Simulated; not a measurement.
# Si (Fd-3m): V_Si, q = 0, part 2 of 2

How does the lattice of Si (Fd-3m) respond to V_Si at charge 0, and which states lie at the filling edge? The model is a cell of 54 host atoms with 1 Si taken out.

Plane-wave PAW DFT, PBEsol; relaxation and single points of a defect supercell.

So far: The starting structure; Relaxing the atoms, PBEsol.

**3. Single point**

Level of this step: plane-wave PAW DFT, PBEsol; single point of a neutral defect supercell on the structure relaxed with PBEsol.

The relaxed structure is kept and the sampling changed to a 2×2×2 shifted mesh. This run also reports how far each state near the gap is spread, and the spin density at the nuclei.

The sampling is now a 2×2×2 shifted mesh.

q0_M2.point/input.yaml

```yaml
crystal:
  checkpoint: "../q0_M2.relax.run"
  host: checkpoint
basis:
  ecutwfc: 420
  xc_grid: 2
hamiltonian:
  xc: pbesol
kpoints:
  mp_grid: { grid: [2, 2, 2], shift: [0.5, 0.5, 0.5] }
magnetization:
  spin_polarized: true
  initial_magnetization: 2
  spin_locking: { lock_magnetization: hard }
scf:
  occupations: { method: fermi_dirac, width: 0.01 }
  max_iter: 60
output:
  forces: true
  eigenvalues: true
  charged_corrections:
    epsilon: 13.29
    static_epsilon: 13.29
    defect_position: [0.5, 0.5, 0.5]
  eigenstates: { localisation: true }
  populations: true
  efg: {}
  band_densities: [{ bands: [v1, v1] }, { bands: [c1, c1] }]
  write_density: true
  write_potential: true
  volumetric_format: npy
  elf: true
checkpoint:
  read: "../q0_M2.relax.run"
  write: "../q0_M2.point.run"
  compress: false
  write_wavefunctions: false
  write_every: 100000
```

Command:

```bash
dft run input.yaml --threads 4 --pin off --max-ram 6594MiB --backend cpu --events-out ev --progress --plain --runs-dir out
```

Numbers of over 12 decimals in the logs are rounded to 6 here.

The log of the run:

```text
[...]
crystal.checkpoint: the structure is that of <dir>, a `relax` run, at its step 10: its result, under pbesol at a charge of 0 e; 53 atoms read, 0 with a starting moment; crystal.structure_sha256 for this input is
[...]
Crystal: 53 atoms, lattice volume = 1082.920 Å³
Basis set: ecut = 420 eV, 21187 PW (Γ), exchange–correlation on 160×160×160 points (8 copies of the dense FFT grid, shifted against one another)
Bands: 160, of which v1, the nominal top of the filled ones, is band 106 counted from 1 (105 counted from 0)
Symmetry: 1 space group operations
[...]
k-points: 4 of 8 (time reversal used)
[...]
Stability of the state it starts from, as read at its close in the collinear treatment: not read negative (Ritz values of 1 − χ₀K, real part plus size of imaginary part, from 0.98 to 1.2, by its mixing steps under no symmetry); [...]
Starting moments: Σ|m| = 2 μB on 53 of 53 sites; this step starts from the density that it was given
[...]
iter 1 solved again at ethr=4.30e-4 eV; its pass at ethr=3.10e-3 eV (dr2=9.11e-1 eV) is discarded
[...]
SCF iter  12: F=-32934.415013 eV  HF=-32934.415013 eV  |F-HF|=2.18e-11  |Δ(HF+E_count)|=   3.14e-9  Δρ=1.46e-7 (↑1.46e-7 ↓1.08e-7)  dr2=4.87e-10  dr2_m=1.41e-10  M=2.000 μB ∫|m|=2.036 μB  ethr=1.67e-12  ⟨swp⟩=7.9  Hψ=5680  notcnv=0
SCF 1 converged in 12 iterations: F = -32934.415013 eV  dr2 = 4.87e-10
[...]
SCF converged after 12 iterations
[...]
Magnetization: 2.0000 μB (107.0000 up, 105.0000 down)
Absolute magnetization: 2.0375 μB (∫|ρ↑−ρ↓|, with the PAW one-centre terms)
[...]
Per-site moments (μB) at R_I (Å): [(0.00147538, 0.969090), (0.00401518, 0.964444), (0.00597964, 0.964437), [... 50 left out ...]
Free energy (F): -32934.415013 eV
[...]
Internal energy: -32934.413064 eV  (E = F + TS)
E sigma→0 (E₀):  -32934.414039 eV
Entropy (-TS):   -0.001949 eV (-0.037 meV/atom)
Fermi energy:    6.364881 (↑ 6.571306, ↓ 5.926091) eV
[...]
--- Forces (eV/Å), atoms counted from 1 ---
  atom   1  Si     0.01286460     0.02609543     0.04083500
  atom   2  Si     0.01446784     0.01933664    -0.11187924
  [... 6 atoms left out ...]
  atom   9  Si    -0.33281911     0.47158843     0.33458090
  [... 11 atoms left out ...]
  atom  21  Si     0.47243104    -0.33582619     0.32447772
  [... 3 atoms left out ...]
  atom  25  Si     0.30244897     0.31511162    -0.19896176
  atom  26  Si    -0.05918212    -0.05486791     0.27671663
  atom  27  Si    -0.35759837    -0.34802738    -0.36720939
  [... 1 atom left out ...]
  atom  29  Si     0.03696753     0.04293055     0.31466411
  [... 1 atom left out ...]
  atom  31  Si    -0.23045523    -0.02332641     0.00639961
  [... 1 atom left out ...]
  atom  33  Si     0.04168980     0.31809429     0.09787903
  [... 9 atoms left out ...]
  atom  43  Si    -0.00499900    -0.24000289    -0.00195487
  [... 1 atom left out ...]
  atom  45  Si     0.32595560     0.02454853     0.09158275
  [... 8 atoms left out ...]
  max |Σ_I F_I| component: 1.92e-6 eV/Å
--- PAW observables at the nuclei: V_zz in 10²¹ V/m², potentials from the cell's mean, atoms counted from 1 ---
  [... 16 lines on atoms farther from the defect left out ...]
  atom   9  Si V_zz =    +7.028959   η = 0.0478   by run symmetry: allowed
            electrostatic potential = -1357.973630 V   contact ρ = 12764.242038 e/Å³   contact ρ_s (e/Å³): all electrons +0.440197, valence +0.464476
  [... 22 lines on atoms farther from the defect left out ...]
  atom  21  Si V_zz =    +7.013168   η = 0.0493   by run symmetry: allowed
[...]
atom  25  Si V_zz =    +4.765869   η = 0.1138   by run symmetry: allowed
[...]
atom  26  Si V_zz =    +0.875308   η = 0.0722   by run symmetry: allowed
[...]
atom  27  Si V_zz =    +3.683748   η = 0.1125   by run symmetry: allowed
[...]
atom  29  Si V_zz =    +1.059561   η = 0.1825   by run symmetry: allowed
[...]
atom  31  Si V_zz =    +0.947890   η = 0.5163   by run symmetry: allowed
[...]
atom  33  Si V_zz =    +0.961937   η = 0.5821   by run symmetry: allowed
[...]
atom  43  Si V_zz =    +0.935824   η = 0.5085   by run symmetry: allowed
[...]
atom  45  Si V_zz =    +0.943133   η = 0.5756   by run symmetry: allowed
[...]
--- Band table (eV; the first three rows and the last of 8) ---
[...]
[... further k-points left out ...]
--- Löwdin populations: 53 sites ---
  site symbol       q [e]    m [muB]
     0     Si      3.9644     0.0066
     1     Si      3.9628     0.0127
  [... 6 atoms left out ...]
     8     Si      3.9379     0.2995
  [... 11 atoms left out ...]
    20     Si      3.9381     0.3007
  [... 3 atoms left out ...]
    24     Si      4.0122     0.2032
    25     Si      3.9579     0.0207
    26     Si      4.0504     0.3423
  [... 1 atom left out ...]
    28     Si      3.9543     0.0138
  [... 1 atom left out ...]
    30     Si      3.9598     0.0205
  [... 1 atom left out ...]
    32     Si      3.9577     0.0248
  [... 9 atoms left out ...]
    42     Si      3.9600     0.0211
  [... 1 atom left out ...]
    44     Si      3.9578     0.0253
  [... 8 atoms left out ...]
  spilling = 0.009882 (of n_electrons = 212.000000)
--- Band densities, each state counted as filled ---
  window                                       electrons  max residual (eV)  cut levels
  bands: [v1, v1]                    1.000000 + 1.000000             3.5e-4           0
  bands: [c1, c1]                    1.000000 + 1.000000             2.7e-4           0
```

It took 2.3 min on 4 threads of Arm Neoverse V2, shared host; peak memory 3.6 GiB; 8.7 min of CPU time.

Under PBEsol at a 2×2×2 shifted mesh the largest force component on this structure is 0.47 eV/Å, so it isn't at rest in these settings.

From eigenstates.tsv, first k-point; energies on the run's zero. The participation number counts the atoms that a state is spread over, of 53; bands count from 0.

| spin | band | energy (eV) | occupation | participation | largest share on | share |
| --- | --- | --- | --- | --- | --- | --- |
| down | 99 | 5.019 | 1.00 | 37.8 | Si12 | 0.05 |
| down | 100 | 5.074 | 1.00 | 36.2 | Si25 | 0.08 |
| down | 101 | 5.102 | 1.00 | 46.0 | Si27 | 0.04 |
| down | 102 | 5.136 | 1.00 | 17.5 | Si27 | 0.13 |
| down | 103 | 5.586 | 1.00 | 45.4 | Si15 | 0.03 |
| down | 104 | 5.590 | 1.00 | 45.5 | Si1 | 0.03 |
| down | 105 | 6.585 | 0.00 | 24.5 | Si27 | 0.15 |
| down | 106 | 6.605 | 0.00 | 36.1 | Si21 | 0.08 |
| down | 107 | 6.730 | 0.00 | 30.0 | Si25 | 0.11 |
| down | 108 | 6.862 | 0.00 | 41.3 | Si27 | 0.07 |
| down | 109 | 6.954 | 0.00 | 38.4 | Si21 | 0.06 |
| up | 101 | 5.064 | 1.00 | 46.2 | Si27 | 0.04 |
| up | 102 | 5.070 | 1.00 | 46.7 | Si27 | 0.03 |
| up | 103 | 5.552 | 1.00 | 44.5 | Si15 | 0.03 |
| up | 104 | 5.559 | 1.00 | 44.4 | Si1 | 0.03 |
| up | 105 | 6.346 | 1.00 | 11.3 | Si27 | 0.26 |
| up | 106 | 6.453 | 1.00 | 26.1 | Si21 | 0.11 |
| up | 107 | 6.593 | 0.10 | 18.3 | Si25 | 0.19 |
| up | 108 | 6.796 | 0.00 | 50.2 | Si25 | 0.03 |
| up | 109 | 6.873 | 0.00 | 41.3 | Si21 | 0.06 |
| up | 110 | 6.901 | 0.00 | 41.2 | Si25 | 0.07 |
| up | 111 | 7.021 | 0.00 | 43.1 | Si51 | 0.03 |

Löwdin populations of the atoms near the centre, and their excess over far atoms of the same element, which can also hold differences between inequivalent host sites (the log counts sites from 0):

```csv
atom,distance from the centre (Å),electrons,excess
Si25,2.44,4.012,0.052
Si27,2.45,4.050,0.091
Si21,2.97,3.938,-0.022
Si9,2.98,3.938,-0.022
Si26,3.82,3.958,-0.002
Si29,3.82,3.954,-0.006
Si31,3.83,3.960,0.000
Si33,3.83,3.958,-0.002
```

The largest moments in the atoms' spheres: Si27 0.11, Si21 0.09, Si9 0.09, Si25 0.06, Si28 0.02, Si32 0.02 μB.

Isotropic hyperfine couplings from the contact spin densities (Fermi contact term with core polarisation, no dipolar part), the largest:

```
atom  isotope  distance from the centre (Å)  contact spin density (e/Å³)  A (MHz)
Si27     29Si                          2.45                         1.26    -82.7
Si25     29Si                          2.44                        0.670    -44.1
Si21     29Si                          2.97                        0.441    -29.0
 Si9     29Si                          2.98                        0.440    -29.0
Si50     29Si                          5.91                        0.407    -26.8
Si46     29Si                          5.92                        0.374    -24.6
Si34     29Si                          5.91                        0.373    -24.6
Si16     29Si                          3.88                        0.316    -20.8
Si39     29Si                          3.87                        0.305    -20.1
Si45     29Si                          3.84                        0.255    -16.8
```

Spin density in the ac plane at fractional y = 0.500, through the centre, with atoms of Si within 0.45 Å of it.

Values in units of 1e-2 e/Å³, 13 rows by 16 columns, each cell a mean:
```
 0.5  0.2  0.0  0.2  0.2  0.0  0.0  0.4  0.8  0.6  0.2  0.1  0.0  0.0  0.1  0.5
 0.3  0.5  0.1  0.1  0.2  0.1  0.0  0.2  0.8  0.7  0.3  0.0  0.0  0.0  0.0  0.1
 0.1  0.1  0.0  0.2  0.1  0.0  0.0  0.0  0.1  0.2  0.1  0.0  0.1  0.1  0.0  0.0
 0.1  0.3  0.1  0.4  0.8  0.3  0.1  0.2  0.2  0.3  0.4  0.2  0.0  0.0  0.1  0.0
 0.2  0.2  0.1  0.5  1.7  0.9  0.3  0.7  2.3  2.0  0.5  0.4  0.2  0.1  0.2  0.3
 0.8  0.7 -0.1  0.1  1.2  1.1  0.4  0.4  1.9  4.4  2.4  0.2  0.3  0.6  1.0  0.5
 0.4  0.9  0.2  0.0  0.2  0.4  0.3  0.2  0.5  1.2  1.5  0.4  0.0  0.2  1.0  0.7
 0.1  0.1  0.1  0.1  0.1  0.1  0.1  0.3  0.8  0.9  0.5  0.2  0.0  0.1  0.1  0.2
 0.0  0.0  0.0  0.1  0.3  0.1  0.0  0.2  1.1  2.4  1.5  0.4  0.1  0.1  0.1  0.0
 0.0  0.0  0.0  0.1  0.1  0.1  0.0  0.0  0.1  0.6  0.8  0.3  0.1  0.0  0.1  0.1
 0.0  0.0  0.0  0.0  0.0  0.0  0.0  0.1  0.1  0.3  0.3  0.2  0.1  0.1  0.1  0.0
 0.0  0.0  0.1  0.0  0.0  0.0  0.1  0.4  0.6  0.4  0.2  0.2  0.4  0.4  0.4  0.1
 0.1  0.0  0.0  0.0  0.0  0.0  0.1  0.2  0.5  0.5  0.2  0.1  0.1  0.1  0.3  0.3
```
Columns run along a (11.5 Å), rows up along c (11.5 Å). Atoms in or near the plane, at fractional coordinates: Si at (0.17, 0.17), Si at (0.16, 0.50), Si at (0.16, 0.84), Si at (0.50, 0.17), Si at (0.50, 0.83), Si at (0.83, 0.17), Si at (0.83, 0.50), Si at (0.83, 0.83).

Valence density in the ac plane at fractional y = 0.500, through the centre, with atoms of Si within 0.45 Å of it. It is the smooth field of the valence electrons, not physical close to the nuclei.

Ten even steps from '_' (0.01 e/Å³) to '@' (0.48 e/Å³), each cell a mean:
```
++==------==++******++==--::::--==++******++==--::::--==********
######****########**######**++++**######**####****++**######**##
##%%@@%%++**@@@@##****##@@@@##++##@@%%##****%%@@@@**++%%@@%%****
==++##%%--..==%%##++====**%%##::::**%%**======**%%**..--##%%++==
::::--****====****--::..::==**++--==**++--::::--++**==--++**==::
......--++%%@@%%++--..____..--++%%@@%%++--..__....==**%%@@##==::
..__....--**%%##++::..______..--**%%@@**--..______..==##@@%%++::
::......--==****++--..________..--**####++--........::==####**==
==--::--==++++++==--..__________::==**##**++==--::::--==********
####******####**==--..__________..::==****######**++****####**##
##%%@@%%**##@@##++--..____________..::--++**%%@@@@****%%@@%%****
==**%%%%--::++##++::..________________..::--==##%%++..--##%%++==
::::==**++----**++::..____________________....--++**==--++**==::
..__..--++##@@%%**--..________________________..::==**%%@@##==::
..____..::++%%@@##==::__________..........________..==##@@%%++::
::..__....--++####++--....__....::--------::....__..::==##%%**==
==--::::::--++******++==--::::--==++++**++++----::::--==********
####****++**######**######******########**######**++**######****
##%%@@%%****@@@@##****##@@@@##++##@@@@##****%%@@@@**++%%@@%%##**
==++##%%==..==%%##++====**%%##::::**%%**====++##%%**..--##%%**==
::::--++**----****==::..::==**++--==##++--::::--++**==--++**==::
..__..::==##@@%%**--..____..--++%%@@%%++--..__..::==**%%@@##==::
..____..::==##@@##==::______..--++%%%%**--..______..--**%%##++::
::........--++####++--....__..::==**####==::....__..::==**##**==
```
Columns run along a (11.5 Å), rows up along c (11.5 Å). Atoms in or near the plane, at fractional coordinates: Si at (0.17, 0.17), Si at (0.16, 0.50), Si at (0.16, 0.84), Si at (0.50, 0.17), Si at (0.50, 0.83), Si at (0.83, 0.17), Si at (0.83, 0.50), Si at (0.83, 0.83).

Electrostatic potential energy in the ac plane at fractional y = 0.500, through the centre, with atoms of Si within 0.45 Å of it. With pseudopotentials it is smooth inside the atoms' cores, unlike the true potential.

Ten even steps from '0' (-53 eV) to '9' (11 eV), each cell a mean:
```
99999988778999999876789999998778
88877888767888778886678887888767
88741258888887324788888862257888
99840005899987200278999861003799
99974103799998620048999985101689
99998656899999975468999998755789
99999888999999998888999999988899
99999888999999999888899999998889
99999888899999999887789999998778
88887888899999999987778887888767
88742368999999999998888863257888
99840016899999999999999861004799
99973003799999999999999985101689
99997545799999999999999998644689
99999888899999999999999999988899
99999988889999999988999999998889
89999988778999999887889999998777
88877888767888778887688887788767
88852368888886313788788862247888
99850005899997300268999861003799
99973002799998620048999985101689
99998645789999975568999998755789
99999988899999999888999999988899
99999988889999999888899999998889
```
Columns run along a (11.5 Å; values clipped at the 3rd and 97th percentile), rows up along c (11.5 Å). Atoms in or near the plane, at fractional coordinates: Si at (0.17, 0.17), Si at (0.16, 0.50), Si at (0.16, 0.84), Si at (0.50, 0.17), Si at (0.50, 0.83), Si at (0.83, 0.17), Si at (0.83, 0.50), Si at (0.83, 0.83).

From the caveats of place-levels on the PBEsol run of this state at a 2×2×2 shifted mesh, each cut to its opening words:

- charge 0 (2 μB): its moments are held at its close (magnetization.spin_locking), by a field of 0.190 eV a Bohr magneton, and its energy and levels are of the state that this [...]

**4. Summary of results**

- charge: 0
- total moment: 2.00 μB, locked in the input
- energy over the lowest state of this charge, uncorrected: 0.11 eV
- energy gained in the first finished relaxation of this state as set up: 1.19 eV, from the randomly displaced start
- largest displacement from the ideal sites: 0.63 Å
- atoms nearest to the centre: Si 2.44, Si 2.45, Si 2.97, Si 2.98, Si 3.82, Si 3.82, Si 3.83, Si 3.83, Si 3.83, Si 3.84, Si 3.87, Si 3.88 Å
- states at the filling edge: filled in part

At charge 0 the cell relaxes by 1.19 eV from its start (a figure that depends in part on that start) in its first finished relaxation; after the last one (PBEsol) atoms stand up to 0.63 Å from the ideal sites. place-levels (PBEsol) holds charge 0 at 0 μB (lowest) and 2 μB (0.11 eV over the lowest), and puts (+1/0) at 0.49 eV and (0/−1) at 0.52 eV (with band filling) above the valence top, with a gap of 0.46 eV. Another run of this charge, with another spin or start, lies 0.11 eV lower under PBEsol at a 2×2×2 shifted mesh, a margin that sampling or further relaxation can turn. The energy fell by 1.189 eV from the randomly displaced start; against the sites as typed, Si9 ends farthest off, by 0.63 Å, once the mean shift is taken out. Under PBEsol at a 2×2×2 shifted mesh, some levels at the filling edge are filled in part, under a smearing of 0.01 eV. Under PBEsol the spin or a carrier reads as spread out; as far as it is, those hyperfine couplings shrink as the cell grows and aren't those of a centre alone. What this leaves open: PBEsol makes the gap too small and tends to spread out bound carriers; force components of up to 0.47 eV/Å remain in a run at the final settings.

[Logs are printed without paths, hosts, clocks, repeated set-up lines and the standing remarks that a program may print on its own settings, such as how far it seeks lower states.]

[Hosts, paths, dates, database ids (printed as entryN), source tags and the programs' standing remarks are cut or masked in the printed files.]

[A defect's name tells the site on which it was built; relaxed atoms can leave that site.]

[For some hosts the program warned that the k-mesh of the response run may be too coarse for force constants and the static dielectric constant; such warnings are not shown here.]
